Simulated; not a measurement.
**P_B in BP (F-43m), charge 0**

Wanted: the geometry of P_B at charge 0 in BP (F-43m), and the states that it brings. We take a cell of 64 host atoms with 1 B taken out and 1 P put in.

Main program and level: unnamed code; plane-wave PAW DFT, LDA; relaxation and single points of a defect supercell.

### Step 1. The starting structure

The cell holds 64 atoms: 31 B and 33 P. Cell: a = 8.982 Å, b = 8.982 Å, c = 8.982 Å, α = 90.0°, β = 90.0°, γ = 90.0°. It derives from BP (space group F-43m). Nearest the centre at fractional (0.500, 0.500, 0.500): P57 at 0.00 Å, P31 at 1.94 Å, P53 at 1.94 Å, P8 at 1.94 Å, P46 at 1.94 Å, B50 at 3.18 Å, B28 at 3.18 Å, B12 at 3.18 Å.

Known beforehand: the electronic dielectric constant, 9.31, and the static one, 9.42, computed on the host (DFPT, PBEsol, on the r2SCAN cell), and a cell off the functional's own equilibrium shifts the ionic part.

The cell's shortest repeat is 9.0 Å.

### Step 2. Geometry, LDA

Each atom starts 0.05 Å or so off its site in a random direction: a symmetric start keeps its symmetry, and would miss off-centre moves and Jahn–Teller distortions. Forces are taken at the zone centre alone.

q0.relax_smeared/input.yaml reads:

```yaml
crystal:
  lattice:
    - [8.98158614, 0.0, 0.0]
    - [0.0, 0.0, -8.98158614]
    - [0.0, 8.98158614, 0.0]
  atoms:
    - { symbol: B, position: [0.0, 0.0, 0.0] }
    - { symbol: B, position: [0.0, 0.25, 0.25] }
    - { symbol: B, position: [0.25, 0.0, 0.25] }
    - { symbol: B, position: [0.25, 0.25, 0.0] }
    - { symbol: P, position: [0.125, 0.125, 0.375] }
    - { symbol: P, position: [0.125, 0.375, 0.125] }
    - { symbol: P, position: [0.375, 0.125, 0.125] }
    - { symbol: P, position: [0.375, 0.375, 0.375] }
    - { symbol: B, position: [0.0, 0.0, 0.5] }
    - { symbol: B, position: [0.0, 0.25, 0.75] }
    - { symbol: B, position: [0.25, 0.0, 0.75] }
    - { symbol: B, position: [0.25, 0.25, 0.5] }
    - { symbol: P, position: [0.125, 0.125, 0.875] }
    - { symbol: P, position: [0.125, 0.375, 0.625] }
    - { symbol: P, position: [0.375, 0.125, 0.625] }
    - { symbol: P, position: [0.375, 0.375, 0.875] }
    - { symbol: B, position: [0.0, 0.5, 0.0] }
    - { symbol: B, position: [0.0, 0.75, 0.25] }
    - { symbol: B, position: [0.25, 0.5, 0.25] }
    - { symbol: B, position: [0.25, 0.75, 0.0] }
    - { symbol: P, position: [0.125, 0.625, 0.375] }
    - { symbol: P, position: [0.125, 0.875, 0.125] }
    - { symbol: P, position: [0.375, 0.625, 0.125] }
    - { symbol: P, position: [0.375, 0.875, 0.375] }
    - { symbol: B, position: [0.0, 0.5, 0.5] }
    - { symbol: B, position: [0.0, 0.75, 0.75] }
    - { symbol: B, position: [0.25, 0.5, 0.75] }
    - { symbol: B, position: [0.25, 0.75, 0.5] }
    - { symbol: P, position: [0.125, 0.625, 0.875] }
    - { symbol: P, position: [0.125, 0.875, 0.625] }
    - { symbol: P, position: [0.375, 0.625, 0.625] }
    - { symbol: P, position: [0.375, 0.875, 0.875] }
    - { symbol: B, position: [0.5, 0.0, 0.0] }
    - { symbol: B, position: [0.5, 0.25, 0.25] }
    - { symbol: B, position: [0.75, 0.0, 0.25] }
    - { symbol: B, position: [0.75, 0.25, 0.0] }
    - { symbol: P, position: [0.625, 0.125, 0.375] }
    - { symbol: P, position: [0.625, 0.375, 0.125] }
    - { symbol: P, position: [0.875, 0.125, 0.125] }
    - { symbol: P, position: [0.875, 0.375, 0.375] }
    - { symbol: B, position: [0.5, 0.0, 0.5] }
    - { symbol: B, position: [0.5, 0.25, 0.75] }
    - { symbol: B, position: [0.75, 0.0, 0.75] }
    - { symbol: B, position: [0.75, 0.25, 0.5] }
    - { symbol: P, position: [0.625, 0.125, 0.875] }
    - { symbol: P, position: [0.625, 0.375, 0.625] }
    - { symbol: P, position: [0.875, 0.125, 0.625] }
    - { symbol: P, position: [0.875, 0.375, 0.875] }
    - { symbol: B, position: [0.5, 0.5, 0.0] }
    - { symbol: B, position: [0.5, 0.75, 0.25] }
    - { symbol: B, position: [0.75, 0.5, 0.25] }
    - { symbol: B, position: [0.75, 0.75, 0.0] }
    - { symbol: P, position: [0.625, 0.625, 0.375] }
    - { symbol: P, position: [0.625, 0.875, 0.125] }
    - { symbol: P, position: [0.875, 0.625, 0.125] }
    - { symbol: P, position: [0.875, 0.875, 0.375] }
    - { symbol: P, position: [0.5, 0.5, 0.5] }
    - { symbol: B, position: [0.5, 0.75, 0.75] }
    - { symbol: B, position: [0.75, 0.5, 0.75] }
    - { symbol: B, position: [0.75, 0.75, 0.5] }
    - { symbol: P, position: [0.625, 0.625, 0.875] }
    - { symbol: P, position: [0.625, 0.875, 0.625] }
    - { symbol: P, position: [0.875, 0.625, 0.625] }
    - { symbol: P, position: [0.875, 0.875, 0.875] }
  host:
    repeats: [2, 2, 2]
    atoms:
      - { symbol: B, position: [0.0, 0.0, 0.0] }
      - { symbol: B, position: [0.0, 0.5, 0.5] }
      # ... 6 more atoms of the perfect host
basis:
  ecutwfc: 420
  xc_grid: 2
hamiltonian:
  xc: lda
kpoints:
  mp_grid: { grid: [1, 1, 1] }
scf:
  occupations: { method: fermi_dirac, width: 0.01 }
  max_iter: 100
output:
  forces: true
  charged_corrections:
    epsilon: 9.31
    static_epsilon: 9.42
    defect_position: [0.5, 0.5, 0.5]
relax:
  f_tol: 0.01
  max_steps: 80
  random_displacement: { amplitude: 0.05, seed: 1360 }
checkpoint:
  write: "../q0.relax_smeared.run"
  compress: false
  write_wavefunctions: true
  write_every: 100000
```

On the command line:

```
> dft run input.yaml --threads 4 --pin off --max-ram 9420MiB --backend cpu --events-out ev --progress --plain --runs-dir out
```

Numbers of over 12 decimals in the logs are rounded to 6 here.

Output:

```text
[... repeated set-up lines and file paths are left out, and long positions are rounded to six places ...]
Engine: dft, aarch64-unknown-linux-gnu
Pseudopotentials: kind: paw
Pseudopotential: B, paw, valence charge 3, recommended cutoff 420 eV (normal), B.paw
Pseudopotential: P, paw, valence charge 5, recommended cutoff 420 eV (normal), P.paw
Functional definition: SPW92
  exchange = slater_x
  correlation = pw_c
Crystal: 64 atoms, lattice volume = 724.535 Å³
Basis set: ecut = 420 eV, 14147 PW (Γ), exchange–correlation on 128×128×128 points (8 copies of the dense FFT grid, shifted against one another)
Bands: 193, of which v1, the nominal top of the filled ones, is band 129 counted from 1 (128 counted from 0)
Symmetry: 1 space group operations
k-points: 1
Non-local potential: B, projectors of the file, l = 0: 2, l = 1: 2, l = 2: 1
Non-local potential: P, projectors of the file, l = 0: 2, l = 1: 2, l = 2: 2
PAW form: soft (Blöchl's): semilocal exchange-correlation on the pseudo side does not see the compensation charge
PAW frozen core: B, regenerated for the run's functional, and the local potential with it (the file was generated under x = pbe(κ = 0.804, μ = 0.219515), c = pbe(β = 0.066725))
PAW frozen core: P, regenerated for the run's functional, and the local potential with it (the file was generated under x = pbe(κ = 0.804, μ = 0.219515), c = pbe(β = 0.066725))
PAW one-centre angular grid: B, 110 points (default); XC on 64 Gauss nodes
PAW one-centre angular grid: P, 110 points (default); XC on 64 Gauss nodes
Initial density: superposition of atomic densities (neutral atoms: chi_scale 0, normalization atom), corrected by the library's trained network
Initial wavefunctions: pseudopotential atomic-orbital guess
Functional: x = slater, c = lda
SCF iter   1: F=—  HF=-28614.792418 eV  |F-HF|=—  |Δ(HF+E_count)|=         —  Δρ=5.83e-3  dr2=3.93e-1  ethr=1.77e-3  ⟨swp⟩=8.0  Hψ=1028  notcnv=0  defer=44
preconditioner: auto → Kerker (q_TF=auto, 2.297 Å⁻¹)  [metal: Δε(μ)=0.015 eV  Ē_g=10.793 eV  σ=0.010 eV  W_gap=0.37  n_scr=146 (ndim 8)  ℏωp=22.2 eV  f_vac=0.000  D(μ)=88.11/eV (n_scr^D=1236)]
SCF iter   2: F=—  HF=-28614.742152 eV  |F-HF|=—  |Δ(HF+E_count)|=   5.03e-2  Δρ=3.88e-3  dr2=1.67e-1  ethr=1.52e-4  ⟨swp⟩=2.0  Hψ=281  notcnv=0  defer=53
SCF iter   3: F=—  HF=-28614.724290 eV  |F-HF|=—  |Δ(HF+E_count)|=   1.79e-2  Δρ=3.38e-3  dr2=1.45e-1  ethr=6.48e-5  ⟨swp⟩=3.0  Hψ=281  notcnv=0  defer=53
SCF iter   4: F=—  HF=-28614.708488 eV  |F-HF|=—  |Δ(HF+E_count)|=   1.58e-2  Δρ=9.92e-4  dr2=1.98e-2  ethr=5.61e-5  ⟨swp⟩=3.0  Hψ=164  notcnv=0  defer=53
SCF iter   5: F=—  HF=-28614.707519 eV  |F-HF|=—  |Δ(HF+E_count)|=   9.70e-4  Δρ=8.77e-4  dr2=1.17e-2  ethr=7.67e-6  ⟨swp⟩=2.0  Hψ=193  notcnv=0  defer=53
SCF iter   6: F=—  HF=-28614.706687 eV  |F-HF|=—  |Δ(HF+E_count)|=   8.32e-4  Δρ=3.12e-4  dr2=1.49e-3  ethr=4.54e-6  ⟨swp⟩=2.0  Hψ=141  notcnv=0  defer=53
SCF iter   7: F=—  HF=-28614.707238 eV  |F-HF|=—  |Δ(HF+E_count)|=   5.51e-4  Δρ=1.17e-4  dr2=1.79e-4  ethr=5.77e-7  ⟨swp⟩=2.0  Hψ=238  notcnv=0  defer=53
SCF iter   8: F=—  HF=-28614.707220 eV  |F-HF|=—  |Δ(HF+E_count)|=   1.76e-5  Δρ=6.93e-5  dr2=7.64e-5  ethr=6.93e-8  ⟨swp⟩=2.0  Hψ=227  notcnv=0  defer=53
SCF iter   9: F=—  HF=-28614.707214 eV  |F-HF|=—  |Δ(HF+E_count)|=   6.69e-6  Δρ=2.63e-5  dr2=9.88e-6  ethr=2.96e-8  ⟨swp⟩=2.0  Hψ=141  notcnv=0  defer=53
SCF iter  10: F=-28614.707213 eV  HF=-28614.707213 eV  |F-HF|=2.36e-7  |Δ(HF+E_count)|=   5.20e-7  Δρ=5.69e-6  dr2=3.83e-7  ethr=9.69e-10  ⟨swp⟩=3.0  Hψ=685  notcnv=0
SCF 1 converged in 10 iterations: F = -28614.707213 eV  dr2 = 3.83e-7
  greatest PAW one-centre occupation: 0.791 electrons in one spin orbital (limit 2), on the P atom at site 56 (counted from 0), in its partial waves of l = 0
relax step   1: F+E_penalty+E_count = -28614.70721281 eV  Δ(F+E_penalty+E_count) = +0.000e0 eV  max|allowed force component| = 3.551e0 eV/Å  Δτ_max = 0.0000 Å  (10 SCF iters, dr2 threshold 2.50e-6 eV, accepted)
[... the SCF cycles and remarks between the steps are left out from here to the last step ...]
relax step   2: F+E_penalty+E_count = -28618.00928928 eV  Δ(F+E_penalty+E_count) = -3.302e0 eV  max|allowed force component| = 1.467e0 eV/Å  Δτ_max = 0.1844 Å  (5 SCF iters, dr2 threshold 1.00e-4 eV, accepted)
relax step   3: F+E_penalty+E_count = -28618.25803180 eV  Δ(F+E_penalty+E_count) = -2.487e-1 eV  max|allowed force component| = 1.162e0 eV/Å  Δτ_max = 0.1942 Å  (5 SCF iters, dr2 threshold 1.00e-4 eV, accepted)
relax step   4: F+E_penalty+E_count = -28618.81593401 eV  Δ(F+E_penalty+E_count) = -5.579e-1 eV  max|allowed force component| = 1.455e-1 eV/Å  Δτ_max = 0.1030 Å  (5 SCF iters, dr2 threshold 1.00e-4 eV, accepted)
relax step   5: F+E_penalty+E_count = -28618.82175894 eV  Δ(F+E_penalty+E_count) = -5.825e-3 eV  max|allowed force component| = 1.683e-2 eV/Å  Δτ_max = 0.0200 Å  (5 SCF iters, dr2 threshold 1.32e-6 eV, accepted)
SCF iter   1: F=—  HF=-28618.821176 eV  |F-HF|=—  |Δ(HF+E_count)|=         —  Δρ=1.00e-4  dr2=8.38e-5  ethr=3.55e-7  ⟨swp⟩=5.0  Hψ=449  notcnv=0  defer=59
SCF iter   2: F=—  HF=-28618.821856 eV  |F-HF|=—  |Δ(HF+E_count)|=   6.80e-4  Δρ=4.90e-5  dr2=1.28e-5  ethr=3.25e-8  ⟨swp⟩=2.0  Hψ=225  notcnv=0  defer=59
SCF iter   3: F=—  HF=-28618.821853 eV  |F-HF|=—  |Δ(HF+E_count)|=   3.67e-6  Δρ=1.06e-5  dr2=6.00e-7  ethr=4.95e-9  ⟨swp⟩=2.0  Hψ=209  notcnv=0  defer=59
SCF iter   4: F=-28618.821853 eV  HF=-28618.821853 eV  |F-HF|=4.28e-9  |Δ(HF+E_count)|=   1.16e-7  Δρ=1.77e-6  dr2=1.91e-8  ethr=3.88e-11  ⟨swp⟩=5.0  Hψ=576  notcnv=0
SCF 6 converged in 4 iterations: F = -28618.821853 eV  dr2 = 1.91e-8
relax step   6: F+E_penalty+E_count = -28618.82185260 eV  Δ(F+E_penalty+E_count) = -9.366e-5 eV  max|allowed force component| = 2.160e-3 eV/Å  Δτ_max = 0.0019 Å  (4 SCF iters, accepted)
NSCF: frozen V_eff on 1 k-points
the band table was solved once a step of the walk had ended and its energy, with any forces and stress, was formed, with the checks that follow a solve (1046 applications of the Hamiltonian). They found nothing against the state; [...]
SCF converged after 4 iterations
Free energy (F): -28618.821853 eV
Harris-Foulkes:  -28618.821853 eV  (|F-HF|=4.28e-9)
Internal energy: -28618.821853 eV  (E = F + TS)
E sigma→0 (E₀):  -28618.821853 eV
Fermi energy:    10.541206 eV
--- Per-component energies (eV) ---
  E_band       = 794.425071
  E_kinetic    = 4021.822228
  E_local      = -2192.679820  (includes V_loc(G=0)·N_el)
  E_nonlocal   = 1529.722357
  E_hartree    = 543.132836
  E_xc         = -3077.579030
  E_vxc        = -3275.510506  (∫ρ·V_xc dr)
  E_paw        = -20077.464722  (= ΣΔE_a)
  E_vpaw       = -375.194845  (= ΣTr[D̂ρ^β])
  E_aug_tail   = -0.000010  (compensation charges beyond the density's cutoff)
  E_ewald      = -9371.069153
  E_core_change = 5.293462  (= ΣΔE_core)
  E_smearing   = -0.000000  (= −TS)
  E_closure    = -0.000000  (closes the sum)
  Σ components = -28618.821853   (vs F -28618.821853, Δ=0.00e0)
--- Forces (eV/Å), atoms counted from 1 ---
  atom   1  B      0.00014373    -0.00031783    -0.00020815
  atom   2  B      0.00001611    -0.00033292    -0.00027068
  [... 5 atoms left out ...]
  atom   8  P     -0.00130345     0.00050146    -0.00056845
  [... 3 atoms left out ...]
  atom  12  B      0.00017674     0.00057681    -0.00034150
  [... 6 atoms left out ...]
  atom  19  B      0.00023644    -0.00033965     0.00069750
  [... 7 atoms left out ...]
  atom  27  B      0.00014403    -0.00001403     0.00003740
  [... 3 atoms left out ...]
  atom  31  P     -0.00168872    -0.00119778    -0.00208455
  [... 10 atoms left out ...]
  atom  42  B     -0.00153619    -0.00085137    -0.00094956
  [... 1 atom left out ...]
  atom  44  B     -0.00064043    -0.00033328    -0.00043762
  [... 1 atom left out ...]
  atom  46  P      0.00055888    -0.00007221    -0.00076764
  [... 6 atoms left out ...]
  atom  53  P     -0.00164441     0.00142386     0.00010422
  [... 3 atoms left out ...]
  atom  57  P      0.00112953     0.00006728     0.00066598
  [... 7 atoms left out ...]
  max |Σ_I F_I| component: 3.11e-5 eV/Å
--- Band table (eV) ---
  k-point 0: bands = ["-6.2264", "-4.9941", "-4.6699", "-4.6698", [... 185 left out ...] "16.1324", "16.1325", "16.1979", "16.1980"]
--- Relaxed structure (6 steps of the walk, 6 accepted, 0 SCFs on fresh bases) ---
  F+E_penalty+E_count = -28618.82185260 eV   max|allowed force component| = 2.160e-3 eV/Å
  atoms:
    - { symbol: B, position: [-0.000106, 3.194414675902171e-5, -0.000314] }
    - { symbol: B, position: [-0.000185, 0.250123, 0.249781] }
    [... 5 atoms left out ...]
    - { symbol: P, position: [0.358185, 0.358310, 0.357957] }
    [... 3 atoms left out ...]
    - { symbol: B, position: [0.247131, 0.247264, 0.500736] }
    [... 6 atoms left out ...]
    - { symbol: B, position: [0.247131, 0.501093, 0.246914] }
    [... 7 atoms left out ...]
    - { symbol: B, position: [0.247124, 0.498968, 0.752452] }
    [... 3 atoms left out ...]
    - { symbol: P, position: [0.358189, 0.641730, 0.641401] }
    [... 10 atoms left out ...]
    - { symbol: B, position: [0.498837, 0.247254, 0.752454] }
    [... 1 atom left out ...]
    - { symbol: B, position: [0.752664, 0.247266, 0.498623] }
    [... 1 atom left out ...]
    - { symbol: P, position: [0.641603, 0.358308, 0.641401] }
    [... 6 atoms left out ...]
    - { symbol: P, position: [0.641637, 0.641771, 0.357950] }
    [... 3 atoms left out ...]
    - { symbol: P, position: [0.499902, 0.500037, 0.499670] }
    [... 7 atoms left out ...]
```

Run time: 29 s. Hardware: 4 threads of Arm Neoverse N1, shared host; peak memory 0.7 GiB; 1.8 min of CPU time.

Relaxation path:

| step | energy less that of the first step (eV) | largest force component (eV/Å) |
| --- | --- | --- |
| 1 | 0.0000 | 3.5510 |
| 2 | -3.3021 | 1.4674 |
| 3 | -3.5508 | 1.1620 |
| 4 | -4.1087 | 0.1455 |
| 5 | -4.1145 | 0.0168 |
| 6 | -4.1146 | 0.0022 |

The atoms that moved most (Å, from the sites as typed, ahead of the random displacement, the mean shift of all atoms taken out):

```csv
atom,dx,dy,dz,length
P53,0.150,-0.150,-0.150,0.260
P8,-0.150,-0.150,0.150,0.260
P46,0.150,0.150,0.150,0.260
P31,-0.150,0.150,-0.150,0.260
B60,0.025,0.010,-0.025,0.037
B42,-0.010,0.025,0.025,0.037
B27,-0.025,0.025,0.010,0.036
B34,0.010,-0.025,0.025,0.036
```

The largest force component ends at 0.0022 eV/Å, within the tolerance of 0.01 eV/Å. The energy fell by 4.11 eV, counted from the randomly displaced start.

Neighbours of P57 at the end:

| atom | distance (Å) |
| --- | --- |
| P31 | 2.205 |
| P8 | 2.205 |
| P46 | 2.205 |
| P53 | 2.205 |
| B51 | 3.210 |
| B50 | 3.210 |
| B28 | 3.211 |
| B19 | 3.211 |
| B58 | 3.211 |
| B44 | 3.211 |
| B59 | 3.211 |
| B34 | 3.211 |
| B12 | 3.211 |
| B60 | 3.211 |
| B27 | 3.211 |
| B42 | 3.211 |

(Continued in part 2 of 2.)

[Logs are printed without paths, hosts, clocks, repeated set-up lines and the standing remarks that a program may print on its own settings, such as how far it seeks lower states.]

[Hosts, paths, dates, database ids (printed as entryN), source tags and the programs' standing remarks are cut or masked in the printed files.]

[A defect's name tells the site on which it was built; relaxed atoms can leave that site.]

[For some hosts the program warned that the k-mesh of the response run may be too coarse for force constants and the static dielectric constant; such warnings are not shown here.]
